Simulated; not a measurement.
# Volume dependence of the electronic dielectric constant of rock-salt KF from the Lorentz-Lorenz, Drude and Gladstone-Dale rules

Squeezing a transparent crystal changes its refractive index, and with it the optical path through a stressed component. The simplest estimate packs the same polarisable ions more densely and leaves each ion as it was. Rock-salt KF, built of closed-shell ions on cubic sites, suits this picture well. We ask what three such rules predict for a uniform compression, and how far the polarisability must change to reproduce a density-functional calculation. The quantity is the electronic constant $\varepsilon=n^2$, at frequencies above the lattice vibrations and well below the gap.

## From dipoles to three density rules

Let $V$ be the volume per formula unit and $\alpha$ the summed polarisability of one K⁺ and one F⁻. We treat the ions as point dipoles that all feel the same local field. In Gaussian units

$$P=\frac{\alpha}{V}E_{\rm loc},\qquad E_{\rm loc}=E+bP .$$

To find $b$, we cut a sphere around one ion. The dipoles inside it, all along $z$, give a field proportional to $\sum(3z^2-r^2)/r^5$. This vanishes on a cubic site, because the sums over $x^2$, $y^2$ and $z^2$ are equal. The matter outside acts through the charge on the cavity wall, of density $P\cos\theta$ in magnitude, whose field at the centre is

$$2\pi P\int_0^\pi\cos^2\theta\,\sin\theta\,d\theta=\frac{4\pi}{3}P .$$

Hence $b=4\pi/3$ for Lorentz's point dipoles, while $b=0$ neglects the local field. Eliminating $E_{\rm loc}$ gives

$$\varepsilon-1=\frac{4\pi P}{E}=\frac{4\pi\alpha/V}{1-b\alpha/V}.$$

The two choices of $b$ lead to

$$\frac{\varepsilon-1}{\varepsilon+2}=\frac{4\pi\alpha}{3V}\quad\text{(Lorentz-Lorenz)},\qquad \varepsilon-1=\frac{4\pi\alpha}{V}\quad\text{(Drude)}.$$

With $\alpha$ fixed, $V(\varepsilon-1)/(\varepsilon+2)$ or $V(\varepsilon-1)$ is constant. The Gladstone-Dale rule, that $V(n-1)$ is constant, is empirical.

Differentiating each rule and writing $u=\varepsilon-1$, we find for $-d\varepsilon/d\ln V$

- Lorentz-Lorenz: $u(u+3)/3=u+u^2/3$;
- Gladstone-Dale: $2n(n-1)\approx u+u^2/4$;
- Drude: $u$.

All three predict a rise under compression and agree to first order in $u$. They separate when $u$ is not small.

If the polarisability follows $\alpha\propto V^\Lambda$, two points determine

$$\Lambda=\frac{\ln(\alpha_2/\alpha_1)}{\ln(V_2/V_1)} .$$

The Lorentz-Lorenz slope is then multiplied by $1-\Lambda$: $\Lambda=0$ is the fixed dipole, and $\Lambda=1$ leaves $\varepsilon$ unchanged.

## The compressed KF cell

The structure used in the calculation goes back to an entry of the Crystallography Open Database. The second cell is a uniform scaling of the first, with the ions at the same fractional positions.

| quantity | symbol | value | unit | origin |
| --- | --- | --- | --- | --- |
| volume per formula unit, reference cell | $V_1$ | 38.15 | Å³ | from the cell |
| electronic dielectric constant there, mean of the principal values (independent particles, no local fields) | $\varepsilon_1$ | 2.105 | – | computed [1] |
| volume per formula unit, scaled cell | $V_2$ | 35.86 | Å³ | from the cell |
| computed constant at the second volume, used only to infer the change of polarisability | $\varepsilon_2$ | 2.153 | – | computed [1] |
| least direct gap at the first volume | $E_{g,1}$ | 6.18 | eV | computed [1] |
| least direct gap at the second volume | $E_{g,2}$ | 6.52 | eV | computed [1] |

[1] Computed: unnamed code, DFT, PBE, plane-wave PAW, default files, scalar-relativistic, independent-particle optical response without local fields.

The density ratio is

$$\frac{\rho_2}{\rho_1}=\frac{V_1}{V_2}=\frac{38.15}{35.86}=1.064 .$$

For Lorentz-Lorenz we form the Clausius-Mossotti factor, scale it with the density, and solve for $\varepsilon$:

$$x_1=\frac{\varepsilon_1-1}{\varepsilon_1+2}=\frac{2.105-1}{2.105+2}=0.2692,$$

$$x_2=x_1\frac{\rho_2}{\rho_1}=0.2692\times1.064=0.2864,$$

$$\varepsilon_{LL}=\frac{1+2x_2}{1-x_2}=\frac{1+2\times0.2864}{1-0.2864}=2.204 .$$

The Drude form gives

$$\varepsilon_D=1+(\varepsilon_1-1)\frac{\rho_2}{\rho_1}=1+(2.105-1)\times1.064=2.176 ,$$

and Gladstone-Dale gives

$$\varepsilon_{GD}=\left[1+(\sqrt{2.105}-1)\times1.064\right]^2=(1+0.4797)^2=2.190 .$$

Only now do we use the computed constant at the second volume. Inverting the Lorentz-Lorenz relation at each volume,

$$\alpha_1=\frac{3V_1x_1}{4\pi}=\frac{3\times38.15\ \text{Å}^3\times0.2692}{4\pi}=2.452\ \text{Å}^3,$$

$$\alpha_2=\frac{3V_2}{4\pi}\,\frac{\varepsilon_2-1}{\varepsilon_2+2}=8.561\ \text{Å}^3\times\frac{2.153-1}{2.153+2}=2.377\ \text{Å}^3 ,$$

$$\Lambda=\frac{\ln(2.377/2.452)}{\ln(35.86/38.15)}=\frac{-0.03106}{-0.06190}=0.50 .$$

| step | symbol | value | unit |
| --- | --- | --- | --- |
| ratio of densities | $\rho_2/\rho_1$ | 1.064 | – |
| Clausius-Mossotti factor at the first volume | $x_1$ | 0.2692 | – |
| scaled factor | $x_2$ | 0.2864 | – |
| Lorentz-Lorenz prediction | $\varepsilon_{LL}$ | 2.204 | – |
| Drude-form prediction | $\varepsilon_D$ | 2.176 | – |
| Gladstone-Dale prediction | $\varepsilon_{GD}$ | 2.190 | – |
| polarisability at the first volume | $\alpha_1$ | 2.452 | Å³ |
| polarisability implied at the second volume | $\alpha_2$ | 2.377 | Å³ |
| exponent of the polarisability | $\Lambda$ | 0.50 | – |

| quantity | estimate | reference | unit | estimate less reference |
| --- | --- | --- | --- | --- |
| Lorentz-Lorenz, against the calculation at the second volume | 2.204 | 2.153 (a) | – | +0.051 (+2.4 %) |
| Drude form, against the calculation at the second volume | 2.176 | 2.153 (a) | – | +0.023 (+1.1 %) |
| Gladstone-Dale, against the calculation at the second volume | 2.190 | 2.153 (a) | – | +0.037 (+1.7 %) |

(a) Full calculation, as in [1].

## What the misses say about KF

The reference is a PBE calculation of the independent-particle response, not a measurement. It supplies the starting value $\varepsilon_1$ as well, so the comparison tests only the volume dependence. The computed constant rises by 0.048. The rules predict rises of 0.099 (Lorentz-Lorenz), 0.085 (Gladstone-Dale) and 0.071 (Drude): the sign is right, but every rise is too large.

The order of merit needs care. The reference leaves out local fields, so its electrons respond to the macroscopic field alone, as in the Drude form with $b=0$. That Drude comes closest is therefore no evidence against a Lorentz field in real KF. Of the Lorentz-Lorenz excess of 0.051, the part 0.028 is the difference between the two rules, and the remaining 0.023 is a change of polarisability that even the matching rule requires.

The exponent depends on this choice too. In the Drude form the slope is also multiplied by $1-\Lambda$. The computed rise is about two thirds of the Drude rise, so the exponent there is roughly 0.3 instead of 0.50. Both are effective values, but both say that the polarisability shrinks with the cell.

The physical cause is confinement: compression holds the anion's outer electrons more tightly and raises the average excitation energy. For an electron bound with frequency $E_P/\hbar$, the static polarisability is $e^2\hbar^2/(mE_P^2)$. Without a local field this gives Penn's form, $\varepsilon-1\propto1/(VE_P^2)$.

The computed least direct gap widens by 0.34 eV, or between 5 and 6 per cent. If $E_P$ widened in that proportion, the factor $1/E_P^2$ would fall by about a tenth, outweigh the 6 per cent gain in density, and make $\varepsilon$ fall. The computed rise requires $E_P$ to widen by only about 1 per cent. The least gap thus has the right trend but is a poor measure of the transitions that carry most of the response.

The PBE gap is too small. If the missing energy is nearly independent of volume, adding it would reduce the relative widening and lower $\Lambda$; this is a conjecture. The point-dipole picture itself weakens as the ions overlap more, and a single exponent should not be carried through the change to the CsCl structure that KF undergoes at higher pressure.

For this compression of rock-salt KF, then, denser packing wins and $\varepsilon$ rises. The loss of polarisability cancels about half of the Lorentz-Lorenz effect, or about a third of the Drude effect.

Measured cost of this study's runs, whether or not they are used above (SCF and optical response, PBE, KF, 2 atoms, k-mesh 7×7×7, cutoff 420 eV, dense mesh 8×8×8): 2 runs, 2.4 s each, on 4 threads of Intel Xeon Platinum 8375C at 2.90GHz (Ice Lake), shared host.
